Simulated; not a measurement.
# Angle-resolved view of monolayer TeO3, part 4 of 4

Wanted: the bands by layer, the work function or ionisation potential, and valence spectra of monolayer TeO3.

DFT, r2SCAN, plane-wave PAW, default files, scalar-relativistic (the session's first sound run).

So far. Step 4 (Bands by layer): The largest force component on a free atom is 0.005 eV/Å, so the atoms are at rest for these settings too. Step 6 (A slab without images along the normal): The ionisation potential, upper vacuum level less the lowest empty level (Kohn–Sham affinity) and gap on the k-mesh move by 0.00 eV at most against the base run, so this change doesn't matter for them.

### Step 7. Constant-energy maps

Analysers record intensity over the zone at fixed energy, so the same weights are taken on a square grid of wave vectors.

Contents of input.yaml:

```yaml
crystal:
  lattice:
    - [5.1670546433, 2.0e-10, 0.0]
    - [-2.581413762, 4.4760201827, 0.0]
    - [0.0, 0.0, 17.167059767]
  atoms:
    - { symbol: O, position: [0.8032914415, 0.8032914415, 0.5631416234] }
    - { symbol: O, position: [0.1831595937, 0.562388517, 0.563059835] }
    - { symbol: O, position: [0.562388517, 0.1831595937, 0.563059835] }
    - { symbol: Te, position: [0.5164171673, 0.8498258007, 0.5] }
    - { symbol: Te, position: [0.8498258007, 0.5164171673, 0.5] }
    - { symbol: O, position: [0.1830833743, 0.803854451, 0.436940165] }
    - { symbol: O, position: [0.803854451, 0.1830833743, 0.436940165] }
    - { symbol: O, position: [0.5629515265, 0.5629515265, 0.4368583766] }
kpoints:
  mp_grid: { grid: [6, 6, 1] }
scf:
  occupations: { method: fermi_dirac, width: 0.02 }
  n_extra_bands: 9
hamiltonian:
  xc: r2scan
  pseudopotentials: { kind: paw }
output:
  forces: true
  write_potential: true
  volumetric_format: []
  eigenstates:
    kpoints:
      - [0.2845448, -0.2623363, 0.0]
      - [0.3739767, -0.3070157, 0.0]
      - [0.4634086, -0.351695, 0.0]
      - [-0.4471595, -0.3963744, 0.0]
      - [-0.3577276, -0.4410538, 0.0]
      - [-0.2682957, -0.4857331, 0.0]
      # [... 137 more points ...]
      - [-0.0894319, 0.0446794, 0.0]
      - [0.0, 0.0, 0.0]
    e_range: [-3.0, 1.5]
    unfold:
      supercell_matrix: [[1, 0, 0], [0, 1, 0], [0, 0, 1]]
      layers:
        axis: 3
        edges: [0.203854, 0.407733, 0.465049, 0.534951, 0.592266, 0.796145]
```

The run is started by

```bash
> dft run input.yaml --threads 4 --pin off --max-ram 8192MiB --backend cpu --events-out ev --progress --plain --runs-dir out
```

Numbers of over 12 decimals in the logs are rounded to 6 here.

The log of the run:

```text
[...]
Crystal: 8 atoms, lattice volume = 397.037 Å³
Basis set: ecut = 500 eV, 10119 PW (Γ), exchange–correlation on 160×160×512 points (64 copies of the dense FFT grid, shifted against one another)
Bands: 43, of which v1, the nominal top of the filled ones, is band 34 counted from 1 (33 counted from 0)
Symmetry: 4 space group operations
[...]
k-points: 13 of 36
[...]
SCF iter   1: F=—  HF=-17392.408409 eV  |F-HF|=—  |Δ(HF+E_count)|=         —  Δρ=5.72e-3  dr2=1.85e-1  dr2_τ=4.83e-1  ethr=1.77e-3  ⟨swp⟩=7.2  Hψ=2731  notcnv=0
[...]
SCF iter   8: F=-17392.518887 eV  HF=-17392.518887 eV  |F-HF|=6.88e-9  |Δ(HF+E_count)|=   2.05e-8  Δρ=1.32e-6  dr2=3.68e-9  dr2_τ=2.58e-10  ethr=1.47e-10  ⟨swp⟩=12.7  Hψ=3804  notcnv=0
SCF 1 converged in 8 iterations: F = -17392.518887 eV  dr2 = 3.68e-9
[...]
SCF converged after 8 iterations
Free energy (F): -17392.518887 eV
[...]
Internal energy: -17392.518887 eV  (E = F + TS)
E sigma→0 (E₀):  -17392.518887 eV
Fermi energy:    -3.968566 eV
[...]
--- Forces (eV/Å), atoms counted from 1 ---
  atom   1  O      0.00291127     0.00503972     0.00543767
  atom   2  O     -0.00325457     0.00359342     0.00311832
  atom   3  O      0.00473879    -0.00102407     0.00311832
  atom   4  Te     0.00079820    -0.00046109     0.00000000
  atom   5  Te    -0.00079820     0.00046109     0.00000000
  atom   6  O      0.00325457    -0.00359342    -0.00311832
  atom   7  O     -0.00473879     0.00102407    -0.00311832
  atom   8  O     -0.00291127    -0.00503972    -0.00543767
  max |Σ_I F_I| component: 8.67e-19 eV/Å
--- Band table (eV; the first three rows and the last of 13) ---
  k-point 0: bands = [... 30 lower, -5.9769, -5.9757, -5.9612, -5.9576, -2.2969, 0.1942, 1.5517, 3.9227, ... 5 higher]
  k-point 1: bands = [... 30 lower, -6.0947, -6.0546, -5.8588, -5.8357, -1.9343, 0.1527, 1.7892, 3.8615, ... 5 higher]
  k-point 2: bands = [... 30 lower, -6.1820, -5.9908, -5.8438, -5.7686, -1.2548, -0.0249, 2.2422, 3.4778, ... 5 higher]
  k-point 12: bands = [... 30 lower, -6.1986, -5.8970, -5.8877, -5.7605, -0.8363, -0.2451, 2.5997, 2.9900, ... 5 higher]
```

Run time: 69 s. Hardware: 4 threads of Arm Neoverse V1, shared host; peak memory 2.4 GiB.

Numbers from this step:

| Item | Value |
| --- | --- |
| free energy | -17392.5189 eV |
| Fermi energy | -3.969 eV |

A(k, E = -0.30 eV), top over kx and ky. Zero: valence-band maximum; centre [0, 0, 0]; axes [1, 0, 0], [0, 1, 0].

Ten even steps from '0' (0.339 eV⁻¹) to '9' (0.611 eV⁻¹):
```
00012210001221000
00122220002222100
00122220002222100
00122210001222100
00011110001111000
00000000000000000
11100012321000111
22210025752001222
22210037973001222
22210025752001222
11100012321000111
00000000000000000
00011110001111000
00122210001222100
00122220002222100
00122220002222100
00012210001221000
```
Columns: kx (Å⁻¹) from -0.87 to 0.87; rows upwards: ky (Å⁻¹) from -0.87 to 0.87.

A(k, E = -0.80 eV), top over kx and ky. Zero: valence-band maximum; centre [0, 0, 0]; axes [1, 0, 0], [0, 1, 0].

Values in eV⁻¹, 12 rows by 16 columns, each cell a mean:
```
0.328 0.347 0.334 0.345 0.336 0.319 0.331 0.309 0.309 0.332 0.320 0.336 0.345 0.333 0.347 0.328
0.314 0.326 0.317 0.326 0.323 0.338 0.331 0.277 0.277 0.331 0.338 0.323 0.326 0.317 0.326 0.314
0.334 0.344 0.328 0.341 0.337 0.319 0.332 0.318 0.318 0.331 0.317 0.337 0.341 0.328 0.344 0.334
0.350 0.300 0.267 0.286 0.330 0.331 0.324 0.336 0.336 0.323 0.330 0.330 0.287 0.268 0.300 0.350
0.325 0.335 0.298 0.302 0.335 0.332 0.325 0.339 0.339 0.325 0.332 0.335 0.302 0.298 0.335 0.325
0.320 0.339 0.333 0.332 0.332 0.327 0.354 0.368 0.368 0.353 0.327 0.333 0.332 0.334 0.339 0.320
0.320 0.339 0.334 0.332 0.333 0.327 0.353 0.368 0.368 0.354 0.327 0.332 0.332 0.333 0.339 0.320
0.325 0.335 0.298 0.302 0.335 0.332 0.325 0.339 0.339 0.325 0.332 0.335 0.302 0.298 0.335 0.325
0.350 0.300 0.268 0.287 0.330 0.330 0.323 0.336 0.336 0.324 0.331 0.330 0.286 0.267 0.300 0.350
0.334 0.344 0.328 0.341 0.337 0.317 0.331 0.318 0.318 0.332 0.319 0.337 0.341 0.328 0.344 0.334
0.314 0.326 0.317 0.326 0.323 0.338 0.331 0.277 0.277 0.331 0.338 0.323 0.326 0.317 0.326 0.314
0.328 0.347 0.333 0.345 0.336 0.320 0.332 0.309 0.309 0.331 0.319 0.336 0.345 0.334 0.347 0.328
```
Columns: kx (Å⁻¹) from -0.87 to 0.87; rows upwards: ky (Å⁻¹) from -0.87 to 0.87.

In the map at -0.30 eV the intensity peaks 0.00 Å⁻¹ from the map's centre (the map runs past the first zone), and 100 % of the points pass 30 % of that peak; the grid step of 0.11 Å⁻¹ is coarse against sharp contours.

### Step 8. Spin texture

This step: DFT, r2SCAN, plane-wave PAW, default files, with spin-orbit coupling.

Spinor states on a small grid round the zone centre. With an inversion centre and no moments every level is a pair of opposite spins, so no net spin is expected.

Contents of input.yaml:

```yaml
crystal:
  lattice:
    - [5.1670546433, 2.0e-10, 0.0]
    - [-2.581413762, 4.4760201827, 0.0]
    - [0.0, 0.0, 17.167059767]
  atoms:
    - { symbol: O, position: [0.8032914415, 0.8032914415, 0.5631416234] }
    - { symbol: O, position: [0.1831595937, 0.562388517, 0.563059835] }
    - { symbol: O, position: [0.562388517, 0.1831595937, 0.563059835] }
    - { symbol: Te, position: [0.5164171673, 0.8498258007, 0.5] }
    - { symbol: Te, position: [0.8498258007, 0.5164171673, 0.5] }
    - { symbol: O, position: [0.1830833743, 0.803854451, 0.436940165] }
    - { symbol: O, position: [0.803854451, 0.1830833743, 0.436940165] }
    - { symbol: O, position: [0.5629515265, 0.5629515265, 0.4368583766] }
kpoints:
  mp_grid: { grid: [6, 6, 1] }
  band_path:
    path:
      - [-0.1233543, -0.0452304, 0.0]
      - [-0.0925158, -0.0606371, 0.0]
      - [-0.0616772, -0.0760438, 0.0]
      - [-0.0308386, -0.0914504, 0.0]
      - [0.0, -0.1068571, 0.0]
      - [0.0308386, -0.1222638, 0.0]
      # [... 73 more points ...]
      - [0.0925158, 0.0606371, 0.0]
      - [0.1233543, 0.0452304, 0.0]
    npoints: 1
scf:
  occupations: { method: fermi_dirac, width: 0.02 }
  n_extra_bands: 18
hamiltonian:
  xc: r2scan
  pseudopotentials: { kind: paw_fr }
output:
  forces: true
  write_potential: true
  volumetric_format: []
  fatbands: true
magnetization:
  noncollinear: true
  spin_orbit: true
```

The log of the run:

```text
[...]
Crystal: 8 atoms, lattice volume = 397.037 Å³
Basis set: ecut = 500 eV, 10119 PW (Γ), exchange–correlation on 160×160×512 points (64 copies of the dense FFT grid, shifted against one another)
Bands: 86, of which v1, the nominal top of the filled ones, is band 68 counted from 1 (67 counted from 0)
Symmetry: 4 space group operations + 4 with time reversal
[...]
k-points: 13 of 36
Projection manifold: j_resolved (fully-relativistic pseudo-atomic orbitals)
[...]
SCF iter   1: F=—  HF=-17377.318105 eV  |F-HF|=—  |Δ(HF+E_count)|=         —  Δρ=8.31e-2  dr2=3.00e1  dr2_τ=5.18e-1  dr2_m=0.00e0 (ungated)  ethr=3.10e-3  |M|=0.00e0 ∫|m|=0.00e0 μB  |m|>n=0.0e0 m-floor=0.0e0 τ_xc=0.0e0  β_m=0.30  ⟨swp⟩=9.8  Hψ=3222  notcnv=0  defer=62
[...]
SCF iter   9: F=-17369.433726 eV  HF=-17369.433726 eV  |F-HF|=9.03e-9  |Δ(HF+E_count)|=   8.58e-8  Δρ=2.76e-6  dr2=1.23e-8  dr2_τ=3.73e-10  dr2_m=0.00e0 (ungated)  ethr=1.47e-10  |M|=0.00e0 ∫|m|=0.00e0 μB  |m|>n=0.0e0 m-floor=0.0e0 τ_xc=0.0e0  ⟨swp⟩=20.9  Hψ=5320  notcnv=0
SCF 1 converged in 9 iterations: F = -17369.433726 eV  dr2 = 1.23e-8
[...]
SCF converged after 9 iterations
Magnetization: |M| = 0.0000 μB,  M = (+0.0000, +0.0000, +0.0000) μB
Absolute magnetization: 0.0000 μB (∫|m|)
  site 0: m = (+0.0000, +0.0000, +0.0000) μB, |m| = 0.0000 μB  (R = 0.80 Å)
  site 1: m = (+0.0000, +0.0000, +0.0000) μB, |m| = 0.0000 μB  (R = 0.80 Å)
  site 2: m = (+0.0000, +0.0000, +0.0000) μB, |m| = 0.0000 μB  (R = 0.80 Å)
  site 3: m = (+0.0000, +0.0000, +0.0000) μB, |m| = 0.0000 μB  (R = 0.80 Å)
  site 4: m = (+0.0000, +0.0000, +0.0000) μB, |m| = 0.0000 μB  (R = 0.80 Å)
  site 5: m = (+0.0000, +0.0000, +0.0000) μB, |m| = 0.0000 μB  (R = 0.80 Å)
  site 6: m = (+0.0000, +0.0000, +0.0000) μB, |m| = 0.0000 μB  (R = 0.80 Å)
  site 7: m = (+0.0000, +0.0000, +0.0000) μB, |m| = 0.0000 μB  (R = 0.80 Å)
Free energy (F): -17369.433726 eV
[...]
Internal energy: -17369.433726 eV  (E = F + TS)
E sigma→0 (E₀):  -17369.433726 eV
Fermi energy:    -3.964835 eV
[...]
--- Forces (eV/Å), atoms counted from 1 ---
  atom   1  O      0.00458383     0.00793510     0.01241737
  atom   2  O     -0.00155142     0.00065650     0.01012172
  atom   3  O      0.00134377    -0.00101595     0.01012172
  atom   4  Te     0.00076292    -0.00044071     0.00000000
  atom   5  Te    -0.00076292     0.00044071     0.00000000
  atom   6  O      0.00155142    -0.00065650    -0.01012172
  atom   7  O     -0.00134377     0.00101595    -0.01012172
  atom   8  O     -0.00458383    -0.00793510    -0.01241737
  max |Σ_I F_I| component: 2.60e-18 eV/Å
--- Band table (eV; the first three rows and the last of 13) ---
  k-point 0: bands = [... 64 lower, -5.9646, -5.9646, -5.9547, -5.9547, -2.2891, -2.2891, 0.2028, 0.2028, ... 14 higher]
  k-point 1: bands = [... 64 lower, -5.8593, -5.8593, -5.8356, -5.8356, -1.9268, -1.9268, 0.1612, 0.1612, ... 14 higher]
  k-point 2: bands = [... 64 lower, -5.8440, -5.8440, -5.7690, -5.7690, -1.2471, -1.2471, -0.0167, -0.0167, ... 14 higher]
  k-point 12: bands = [... 64 lower, -5.8872, -5.8872, -5.7611, -5.7611, -0.8283, -0.8283, -0.2369, -0.2369, ... 14 higher]
```

Wall time 8.1 min (4 threads); peak memory 4.9 GiB.

This step gave:

| Property | Result |
| --- | --- |
| free energy | -17369.4337 eV |
| Fermi energy | -3.965 eV |
| gap on the k-mesh | 3.378 eV |
| ionisation potential, upper face | 9.629 eV |
| upper vacuum level less the lowest empty level (Kohn–Sham affinity) | 6.251 eV |
| ionisation potential, lower face | 9.629 eV |

The spin that the program lists for each member of a degenerate pair is arbitrary, and the pair's sum vanishes, so no texture is drawn.

### Step 9. Another try

In this try the input is made faulty on purpose, to show what that does.

This step: DFT, r2SCAN, plane-wave PAW, default files, scalar-relativistic; changed: total_charge = -4, scf.max_iter = 75.

Contents of input.yaml:

```yaml
crystal:
  lattice:
    - [5.1670546433, 2.0e-10, 0.0]
    - [-2.581413762, 4.4760201827, 0.0]
    - [0.0, 0.0, 17.167059767]
  atoms:
    - { symbol: O, position: [0.8032914415, 0.8032914415, 0.5631416234] }
    - { symbol: O, position: [0.1831595937, 0.562388517, 0.563059835] }
    - { symbol: O, position: [0.562388517, 0.1831595937, 0.563059835] }
    - { symbol: Te, position: [0.5164171673, 0.8498258007, 0.5] }
    - { symbol: Te, position: [0.8498258007, 0.5164171673, 0.5] }
    - { symbol: O, position: [0.1830833743, 0.803854451, 0.436940165] }
    - { symbol: O, position: [0.803854451, 0.1830833743, 0.436940165] }
    - { symbol: O, position: [0.5629515265, 0.5629515265, 0.4368583766] }
kpoints:
  mp_grid: { grid: [6, 6, 1] }
scf:
  occupations: { method: fermi_dirac, width: 0.02 }
  n_extra_bands: 9
  max_iter: 75
hamiltonian:
  xc: r2scan
  pseudopotentials: { kind: paw }
output:
  forces: true
  write_potential: true
  volumetric_format: []
  dos:
    projected: true
    de: 0.05
    e_range: [-30, 12]
    method: { smearing: { sigma: 0.12, scheme: gaussian } }
total_charge: -4
```

The log of the run:

```text
[...]
Crystal: 8 atoms, lattice volume = 397.037 Å³
Basis set: ecut = 500 eV, 10119 PW (Γ), exchange–correlation on 160×160×512 points (64 copies of the dense FFT grid, shifted against one another)
Bands: 45, of which v1, the nominal top of the filled ones, is band 36 counted from 1 (35 counted from 0)
Symmetry: 4 space group operations
[...]
k-points: 13 of 36
[...]
SCF iter   1: F=—  HF=-18543.592042 eV  |F-HF|=—  |Δ(HF+E_count)|=         —  Δρ=5.89e-1  dr2=2.81e4  dr2_τ=5.08e1  ethr=1.77e-3  ⟨swp⟩=28.3  Hψ=9258  notcnv=0  defer=42
[...]
SCF iter  41: F=-17388.780702 eV  HF=-17388.780702 eV  |F-HF|=2.30e-8  |Δ(HF+E_count)|=   2.15e-9  Δρ=9.71e-7  dr2=2.81e-8  dr2_τ=1.43e-10  ethr=1.39e-10  ⟨swp⟩=27.4  Hψ=5571  notcnv=0
SCF 1 converged in 41 iterations: F = -17388.780702 eV  dr2 = 2.81e-8
[...]
SCF converged after 41 iterations
Free energy (F): -17388.780702 eV
[...]
Internal energy: -17388.768609 eV  (E = F + TS)
E sigma→0 (E₀):  -17388.774656 eV
Entropy (-TS):   -0.012092 eV (-1.512 meV/atom)
Fermi energy:    1.193467 eV
[...]
--- Forces (eV/Å), atoms counted from 1 ---
  atom   1  O      0.40353704     0.69856566     1.29756810
  atom   2  O      0.40270792    -0.69370562     1.29699285
  atom   3  O     -0.80211966     0.00228129     1.29699285
  atom   4  Te    -0.00258807     0.00149504     0.00000000
  atom   5  Te     0.00258807    -0.00149504     0.00000000
  atom   6  O     -0.40270792     0.69370562    -1.29699285
  atom   7  O      0.80211966    -0.00228129    -1.29699285
  atom   8  O     -0.40353704    -0.69856566    -1.29756810
  max |Σ_I F_I| component: 2.22e-16 eV/Å
--- Band table (eV; the first three rows and the last of 13) ---
  k-point 0: bands = [... 32 lower, -4.0992, -4.0948, -0.6441, -0.3353, 0.2654, 1.4949, 2.1320, 2.8343, ... 5 higher]
  k-point 1: bands = [... 32 lower, -4.0308, -4.0080, -0.3256, 0.0008, 0.4906, 1.7054, 2.1055, 3.0716, ... 5 higher]
  k-point 2: bands = [... 32 lower, -4.0371, -3.9603, 0.4189, 0.7470, 1.1658, 1.9537, 2.3231, 3.2674, ... 5 higher]
  k-point 12: bands = [... 32 lower, -3.9941, -3.9723, 1.1807, 1.6260, 1.6449, 1.7386, 2.2887, 2.2916, ... 5 higher]
```

It took 62 s on 4 threads; peak memory 1.6 GiB; 4 min of CPU time.

Residual by cycle:

cycle, log10 residual and a bar from the least value:
```
        1        4.4 ##############################
        5        3.2 ###########################
        8        2.5 #########################
       12        1.7 #######################
       16        1.5 #######################
       19        1.1 ######################
       23        1.3 ######################
       26        0.1 ###################
       30       -1.0 ################
       34       -2.5 #############
       37       -5.4 ######
       41       -7.6
```

The run finished. A setting was moved off its sound value on purpose, so it serves as a test and not as the result.

The fault put into the input: a charge that the system can't hold (total_charge = -4).

The two runs compared:

| quantity | this run | sound run | difference |
| --- | --- | --- | --- |
| free energy (eV) | -17388.78 | -17392.52 | 3.74 |
| energy at zero smearing (eV) | -17388.77 | -17392.52 | 3.74 |
| Fermi energy (eV) | 1.1935 | -3.9686 | 5.16 |
| share of occupied states in no projected shell (of the occupied states in the window) | 0.0593 | 0.0132 | 0.0461 |

The two runs differ clearly in the share of occupied states in no projected shell: 0.0593 of the occupied states in the window against 0.0132 of the occupied states in the window.

### Step 10. Outcome

| Item | Value |
| --- | --- |
| ionisation potential | 9.63 eV |
| electron affinity (Kohn–Sham) | 6.26 eV |

**Reading.** The valence top of monolayer TeO3 lies 9.63 eV below the vacuum and the lowest empty level 6.26 eV without spin–orbit coupling (9.63 and 6.25 eV with it). The scalar-relativistic gap is 0.46 eV wider than in the crystal as given, the usual direction, since the bands that disperse along the stacking narrow in few sheets; relaxation of the sheet may add to it. At 21.2 eV the valence spectrum has its highest listed peaks within 10.8 eV at 0.4 eV (O 2p) and 4.4 eV (O 2p). At 1486.7 eV the valence spectrum has its highest listed peaks within 13 eV at 0.4 eV (O 2p), 4.4 eV (mixed, Te 5p leading), 5.9 eV (Te 5p), 8.0 eV (Te 5s) and 9.8 eV (Te 5s), and the deeper O 2s line at 17.2 eV is higher still. The shell named is the one with most of the intensity, cross sections included, not always the one with most states there. With spin-orbit coupling on, the ionisation potential stays within 0.02 eV. With Coulomb interaction cut along the normal, the ionisation potential stays within 0.02 eV. The structure comes from a computed Materials Project entry, not from a measurement. The in-plane lattice is the parent's, not this functional's own, and band edges are sensitive to such strain. The affinity uses the Kohn–Sham gap, which is too small, so the true affinity is lower and the true ionisation potential usually higher.

[Logs are printed without paths, hosts, clocks, repeated set-up lines and the standing remarks that a program may print on its own settings, such as how far it seeks lower states.]

[Hosts, paths, dates, database ids (printed as entryN), source tags and the programs' standing remarks are cut or masked in the printed files.]

[Maps of the electrostatic potential energy from the program leave out the sawtooth potential of an applied field or a dipole correction, so their vacuum need not be flat; work functions include it.]
